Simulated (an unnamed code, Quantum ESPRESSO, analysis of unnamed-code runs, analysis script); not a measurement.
## Where Al_i puts its levels in AlN (P6_3mc) (Quantum ESPRESSO)

At which Fermi levels does Al_i in AlN (P6_3mc) change its charge? Model: a cell of 72 host atoms with 1 Al put in.

Calculated with Quantum ESPRESSO 7.5; Quantum ESPRESSO plane-wave DFT, PBEsol, GBRV 1.5 PBEsol potentials.

## Step 1: The structure

The cell holds 73 atoms: 37 Al and 36 N. Its edges and angles: a = 9.345 Å, b = 9.345 Å, c = 9.978 Å, α = 90.0°, β = 90.0°, γ = 120.0°. It derives from AlN (space group P6_3mc). Nearest the centre at fractional (0.768, 0.717, 0.095): Al73 at 0.00 Å, Al65 at 1.83 Å, N71 at 1.83 Å, Al62 at 1.83 Å, N60 at 1.83 Å, Al70 at 1.83 Å, N68 at 1.83 Å, Al33 at 2.79 Å.

As a file:

```xyz
73
Lattice="9.3450 0.0000 0.0000 -4.6725 8.0930 0.0000 0.0000 0.0000 9.9778" Properties=species:S:1:pos:R:3 pbc="T T T"
Al    1.5575    0.8992    2.4901
Al    0.0000    1.7984    4.9845
N     1.5575    0.8992    4.3946
N     0.0000    1.7984    1.9002
Al    1.5575    0.8992    7.4790
Al    0.0000    1.7984    9.9734
N     1.5575    0.8992    9.3835
N     0.0000    1.7984    6.8891
Al    0.0000    3.5969    2.4901
Al   -1.5575    4.4961    4.9845
N     0.0000    3.5969    4.3946
N    -1.5575    4.4961    1.9002
Al    0.0000    3.5969    7.4790
Al   -1.5575    4.4961    9.9734
N     0.0000    3.5969    9.3835
N    -1.5575    4.4961    6.8891
Al   -1.5575    6.2945    2.4901
Al   -3.1150    7.1938    4.9845
N    -1.5575    6.2945    4.3946
N    -3.1150    7.1938    1.9002
Al   -1.5575    6.2945    7.4790
Al   -3.1150    7.1938    9.9734
N    -1.5575    6.2945    9.3835
N    -3.1150    7.1938    6.8891
Al    4.6725    0.8992    2.4901
Al    3.1150    1.7984    4.9845
N     4.6725    0.8992    4.3946
N     3.1150    1.7984    1.9002
Al    4.6725    0.8992    7.4790
Al    3.1150    1.7984    9.9734
N     4.6725    0.8992    9.3835
N     3.1150    1.7984    6.8891
Al    3.1150    3.5969    2.4901
Al    1.5575    4.4961    4.9845
N     3.1150    3.5969    4.3946
N     1.5575    4.4961    1.9002
Al    3.1150    3.5969    7.4790
Al    1.5575    4.4961    9.9734
N     3.1150    3.5969    9.3835
N     1.5575    4.4961    6.8891
Al    1.5575    6.2945    2.4901
Al    0.0000    7.1938    4.9845
N     1.5575    6.2945    4.3946
N     0.0000    7.1938    1.9002
Al    1.5575    6.2945    7.4790
Al    0.0000    7.1938    9.9734
N     1.5575    6.2945    9.3835
N     0.0000    7.1938    6.8891
Al    7.7875    0.8992    2.4901
Al    6.2300    1.7984    4.9845
N     7.7875    0.8992    4.3946
N     6.2300    1.7984    1.9002
Al    7.7875    0.8992    7.4790
Al    6.2300    1.7984    9.9734
N     7.7875    0.8992    9.3835
N     6.2300    1.7984    6.8891
Al    6.2300    3.5969    2.4901
Al    4.6725    4.4961    4.9845
N     6.2300    3.5969    4.3946
N     4.6725    4.4961    1.9002
Al    6.2300    3.5969    7.4790
Al    4.6725    4.4961    9.9734
N     6.2300    3.5969    9.3835
N     4.6725    4.4961    6.8891
Al    4.6725    6.2945    2.4901
Al    3.1150    7.1938    4.9845
N     4.6725    6.2945    4.3946
N     3.1150    7.1938    1.9002
Al    4.6725    6.2945    7.4790
Al    3.1150    7.1938    9.9734
N     4.6725    6.2945    9.3835
N     3.1150    7.1938    6.8891
Al    3.8273    5.8066    0.9479
```

Screening for the image-charge correction: ε∞ = (4.51, 4.51, 4.73) along x, y and z, ε0 = (8.19, 8.19, 9.69) along x, y and z, from a response run on this crystal (DFPT, PBEsol, ph.x of Quantum ESPRESSO) at that run's own cell.

The cell's shortest repeat is 9.3 Å.

## Step 2: Quantum ESPRESSO: the charge states

Each charge needs its own total energy at its own relaxed structure. Quantum ESPRESSO starts from the structures that the unnamed code relaxed in the same cell. A uniform background keeps charged cells neutral.

Method: Quantum ESPRESSO plane-wave DFT, PBEsol, GBRV 1.5 PBEsol potentials. One state in full; the table below says how the others differ.

Input file pw.in:

```
&CONTROL
  calculation = 'relax'
  prefix = 'pwscf'
  outdir = './tmp'
  pseudo_dir = './pseudo'
  tprnfor = .true.
  disk_io = 'low'
  nstep = 70
  forc_conv_thr = 0.00078
  etot_conv_thr = 0.0001
/
&SYSTEM
  ibrav = 0
  nat = 73
  ntyp = 2
  ecutwfc = 40
  ecutrho = 324
  nbnd = 149
  occupations = 'fixed'
  tot_charge = 1
  nosym = .true.
/
&ELECTRONS
  conv_thr = 7d-08
  electron_maxstep = 100
  mixing_beta = 0.5
/
&IONS
  ion_dynamics = 'bfgs'
/
ATOMIC_SPECIES
Al    26.9815 al_pbesol_v1.uspp.F.UPF
N     14.0070 n_pbesol_v1.2.uspp.F.UPF
CELL_PARAMETERS angstrom
   9.3449669604   -0.0000000009    0.0000000000
  -4.6724836302    8.0929788684    0.0000000000
   0.0000000000    0.0000000000    9.9778324024
ATOMIC_POSITIONS crystal
Al     0.2242645815    0.1133343189    0.2482078749
Al     0.1141983577    0.2243697320    0.5004776882
[... 19 atom lines left out ...]
Al     0.1117519133    0.8887189658    0.9957179636
[... 10 atom lines left out ...]
Al     0.5509454615    0.4334251244    0.2580285208
[... 2 atom lines left out ...]
N      0.4580588430    0.5675678776    0.1929493194
[... 1 atom line left out ...]
Al     0.4443596120    0.5590560792    0.9819374127
N      0.5547718797    0.4416443881    0.9363481767
[... 20 atom lines left out ...]
N      0.7787168495    0.5678288891    0.1920697562
[... 1 atom line left out ...]
Al     0.7831707081    0.5587697402    0.9817390706
[... 2 atom lines left out ...]
Al     0.9158242094    0.7873290125    0.2799218209
[... 2 atom lines left out ...]
N      0.7737883028    0.8779833209    0.2550320084
[... 1 atom line left out ...]
Al     0.7685572528    0.8699521326    0.9375527955
N      0.9070144776    0.7755578499    0.9143108773
[... 1 atom line left out ...]
Al     0.6880531052    0.7069387857    0.1324792257
K_POINTS crystal
1
0.25 0.25 0.25 1.0
```

Input file pp_potential.in:

```
&INPUTPP
  prefix = 'pwscf'
  outdir = './tmp'
  filplot = 'potential.dat'
  plot_num = 11
/
&PLOT
  nfile = 1
  filepp(1) = 'potential.dat'
  iflag = 3
  output_format = 6
  fileout = 'potential.cube'
/
```

Run with:

```console
OMP_NUM_THREADS=1 mpirun -n 4 pw.x -in pw.in > pw.out
OMP_NUM_THREADS=1 mpirun -n 4 pp.x -in pp_potential.in > pp_potential.out
```

What it wrote:

```text
[shortened: banners, details of potentials and solvers, and blank lines are left out]
     bravais-lattice index     =            0
     lattice parameter (alat)  =      17.6594  a.u.
     unit-cell volume          =    5092.3586 (a.u.)^3
     number of atoms/cell      =           73
     number of atomic types    =            2
     number of electrons       =       290.00
     number of Kohn-Sham states=          149
     kinetic-energy cutoff     =      40.0000  Ry
     charge density cutoff     =     324.0000  Ry
     scf convergence threshold =      7.0E-08
     mixing beta               =       0.5000
     number of iterations used =            8  plain     mixing
     energy convergence thresh.=      1.0E-04
     force convergence thresh. =      7.8E-04
     Exchange-correlation= SLA  PW   PSX  PSC
                           (   1   4  10   8   0   0   0)
     nstep                     =           70
     crystal axes: (cart. coord. in units of alat)
               a(1) = (   1.000000  -0.000000   0.000000 )
               a(2) = (  -0.500000   0.866025   0.000000 )
               a(3) = (   0.000000   0.000000   1.067723 )
     PseudoPot. # 1 for Al read from file:
     al_pbesol_v1.uspp.F.UPF
     Pseudo is Ultrasoft + core correction, Zval =  3.0
[...]
PseudoPot. # 2 for N  read from file:
     n_pbesol_v1.2.uspp.F.UPF
     Pseudo is Ultrasoft + core correction, Zval =  5.0
     atomic species   valence    mass     pseudopotential
     Al                3.00    26.98150     Al( 1.00)
     N                 5.00    14.00700     N ( 1.00)
     No symmetry found
     site n.     atom                  positions (alat units)
[...]
k = 0.2500 0.4330 0.2341 ( 21770 PWs)   bands (ev):
    -7.9718  -7.6159  -7.4525  -7.3235  -7.0854  -6.9912  -6.7616  -6.7019
[...]
highest occupied, lowest unoccupied level (ev):     9.9287   11.7843
!    total energy              =    -977.86248927 Ry
     estimated scf accuracy    <          7.6E-09 Ry
[...]
convergence has been achieved in  12 iterations
     Forces acting on atoms (cartesian axes, Ry/au):
     atom    1 type  1   force =     0.00000618   -0.00005460    0.00012282
[...]
Total force =     0.004567     Total SCF correction =     0.000085
[...]
number of scf cycles    =   1
     number of bfgs steps    =   0
     energy             new  =    -977.8624892725 Ry
     new trust radius        =       0.0021109734 bohr
[...]
ATOMIC_POSITIONS (crystal)
Al               0.2242631464        0.1133307488        0.2482143888
[...]
Self-consistent Calculation
[...]
k = 0.2500 0.4330 0.2341 ( 21770 PWs)   bands (ev):
    -7.9728  -7.6158  -7.4526  -7.3231  -7.0848  -6.9908  -6.7618  -6.7027
[...]
highest occupied, lowest unoccupied level (ev):     9.9256   11.7804
!    total energy              =    -977.86251224 Ry
[...]
convergence has been achieved in   6 iterations
     Forces acting on atoms (cartesian axes, Ry/au):
     atom    1 type  1   force =     0.00002804    0.00002826   -0.00004727
[...]
Total force =     0.001588     Total SCF correction =     0.000034
[...]
bfgs converged in   3 scf cycles and   2 bfgs steps
[...]
End of BFGS Geometry Optimization
     Final energy             =    -977.8625122375 Ry
[...]
ATOMIC_POSITIONS (crystal)
Al               0.2242622610        0.1133315589        0.2482183113
[...]
JOB DONE.
```

The job ended after 74 s (4 MPI ranks of AMD EPYC 9R14 (Zen 4), shared host; peak memory 1.4 GiB; 4.9 min of CPU time).

The runs, on 4 MPI ranks of AMD EPYC 9R14 (Zen 4), shared host:

| charge | moment held (μB) | k-points | occupations | outcome | force calls | largest force component (eV/Å) | time |
| --- | --- | --- | --- | --- | --- | --- | --- |
| +1 | no spin | one point at (¼, ¼, ¼) | fixed | converged | 3 | 0.010 | 74 s |
| +3 | no spin | one point at (¼, ¼, ¼) | fixed | converged | 2 | 0.014 | 47 s |
| +2 | 1 | one point at (¼, ¼, ¼) | fixed | converged | 3 | 0.016 | 2.3 min |
| 0 | 1 | one point at (¼, ¼, ¼) | fixed | converged | 3 | 0.014 | 2.5 min |

## Step 3: Corrections and levels

A charged cell interacts with its periodic copies and the background. The energy of a point charge, screened by the host's static dielectric constant, removes the leading part. The potential at far atoms (Gaussian weight of 0.7 Å), less the host's and less the model's, gives a shift, which enters times the charge.

The host is the defect-free supercell at the same k-points; band edges come from the unit cell, dense mesh. Chemical potentials: Al (fcc) and N (N2 molecule), in the same program.

Quantum ESPRESSO, by state, in eV:

| charge | moment (μB) | energy over the host, electrons at the valence top | point-charge term | shift at far sites | its spread | correction |
| --- | --- | --- | --- | --- | --- | --- |
| +1 | 0 | -85.625 | 0.261 | 0.075 | 0.097 | 0.336 |
| +3 | 0 | -93.360 | 2.348 | -0.011 | 0.169 | 2.314 |
| +2 | 1 | -89.116 | 1.044 | 0.028 | 0.104 | 1.099 |
| 0 | 1 | -81.165 | 0.000 | 0.124 | 0.106 | 0.000 |

Potentials at atomic sites for charge +1, some of the atoms:

| atom | distance from the model charge, at the starting site (Å) | potential less the host's (eV) | point-charge model (eV) |
| --- | --- | --- | --- |
| N60 | 1.744 | -0.374 | -0.442 |
| Al65 | 2.197 | -0.672 | -0.277 |
| Al22 | 2.951 | 0.363 | -0.075 |
| Al57 | 3.605 | 0.016 | 0.005 |
| N28 | 4.174 | -0.147 | 0.040 |
| Al37 | 4.186 | 0.235 | 0.046 |
| Al17 | 4.275 | 0.015 | 0.046 |
| N72 | 4.308 | 0.301 | 0.041 |
| Al9 | 4.667 | 0.017 | 0.066 |
| Al61 | 4.765 | 0.232 | 0.084 |
| N24 | 4.973 | 0.050 | 0.088 |
| Al21 | 5.255 | 0.335 | 0.100 |
| N32 | 5.737 | 0.174 | 0.115 |
| N16 | 5.819 | 0.308 | 0.116 |
| Al50 | 6.169 | 0.241 | 0.116 |

Levels between the charges obtained, the lowest state of each, in eV from the valence top:

| level | corrected | uncorrected |
| --- | --- | --- |
| (+3/+2) | 3.029 | 4.244 |
| (+2/+1) | 2.728 | 3.491 |
| (+1/0) | 4.124 | 4.460 |

Limit set by the element alone; other compounds of these elements are not counted. Chemical potentials from the elements' reference states: Al 0.00 eV, N -2.98 eV. Formation energies (Al-rich), with the Fermi level at the valence top and at the conduction bottom (gap 4.08 eV):

| charge | at valence top (eV) | at conduction bottom (eV) | correction included (eV) |
| --- | --- | --- | --- |
| +3 | -0.37 | 11.86 | 2.31 |
| +2 | 2.66 | 10.81 | 1.10 |
| +1 | 5.39 | 9.47 | 0.34 |
| 0 | 9.51 | 9.51 | 0.00 |

(Fermi level (eV), lowest formation energy (eV)): (0.00, -0.37), (0.37, 0.74), (0.74, 1.85), (1.11, 2.97), (1.48, 4.08), (1.85, 5.19), (2.22, 6.31), (2.59, 7.42), (2.96, 8.36), (3.33, 8.73), (3.71, 9.10), (4.08, 9.47)

Limit set by the element alone; other compounds of these elements are not counted. Chemical potentials from the elements' reference states: N 0.00 eV, Al -2.98 eV. Formation energy by charge state (N-rich; gap 4.08 eV):

| charge | at valence top (eV) | at conduction bottom (eV) | correction included (eV) |
| --- | --- | --- | --- |
| +3 | 2.62 | 14.84 | 2.31 |
| +2 | 5.65 | 13.80 | 1.10 |
| +1 | 8.37 | 12.45 | 0.34 |
| 0 | 12.50 | 12.50 | 0.00 |

```tsv
Fermi level (eV)	lowest formation energy (eV)
0.00	2.62
0.37	3.73
0.74	4.84
1.11	5.95
1.48	7.06
1.85	8.17
2.22	9.29
2.59	10.40
2.96	11.34
3.33	11.71
3.71	12.08
4.08	12.45
```

## Step 4: Outcome

* gap of the host: 4.08 eV
* level (plus 3/plus 1): 2.88 eV above the valence top
* formation energy at charge plus 3, Fermi level at the valence top, the exchanged atoms from their elements: -0.37 eV
* formation energy at charge plus 2, Fermi level at the valence top, the exchanged atoms from their elements: 2.66 eV
* formation energy at charge plus 1, Fermi level at the valence top, the exchanged atoms from their elements: 5.39 eV

In words: With Quantum ESPRESSO, Al_i has (+3/+1) at 2.88 eV above the valence top and, in doubt (see the remarks), (+1/0) at 4.12 (just past the conduction bottom) eV, in a gap of 4.08 eV (charges 0 to +3 were run). The largest correction, 2.314 eV at charge +3, is 2.348 eV from the point charge and -0.034 eV from the shift. Of the steps between neighbouring charges, (+1/0) (4.12 eV) lies outside the gap. Where such a step puts a carrier into a host band, it costs more at these k-points than at the band edge (no band-filling term is applied), and its value means little; where the carrier stays bound, the too small gap or a large relaxation puts the step outside. (+3/+2) stands at 3.03 eV corrected and at 4.12 eV with the shift of the neutral cell alone; the second value is within 0.25 eV of a band edge or past it. The correction assumes a bound carrier. (+1/0) lies within 0.15 eV of a band edge, inside the error of the method. At this k-point the host supercell misses the unit cell's energy on a dense mesh by 0.016 eV an atom, so the levels may move on a mesh. The added atom ends up to 0.8 Å from its starting site, where the model charge stands; other sites weren't tried, so a charge may sit in a place that isn't its lowest. The potential shift scatters over the far sites; times the charge that is up to 0.51 eV, a measure of how far the corrections hold. Under Al-rich conditions the lowest formation energy of the charges run is negative for Fermi levels from 0.00 to 0.12 eV. Where the chemical potentials rest on the N2 molecule, as in the limit rich in that element, it is taken at 0 K, with no correction of the binding and no zero-point energy. Limits: one k-point off the zone centre stands for the whole zone; the host was not tested for a distortion of lower energy; PBEsol makes the gap too small and tends to spread out bound carriers.

[Logs are printed without paths, hosts, clocks, repeated set-up lines and the standing remarks that a program may print on its own settings, such as how far it seeks lower states.]

[Hosts, paths, dates, database ids (printed as entryN), source tags and the programs' standing remarks are cut or masked in the printed files.]

[Where a table of states has a column of steps, it counts the stored structures, which are thinned; the runs took as many ionic steps or more.]

[For some hosts the program warned that the k-mesh of the response run may be too coarse for force constants and the static dielectric constant; such warnings are not shown here.]
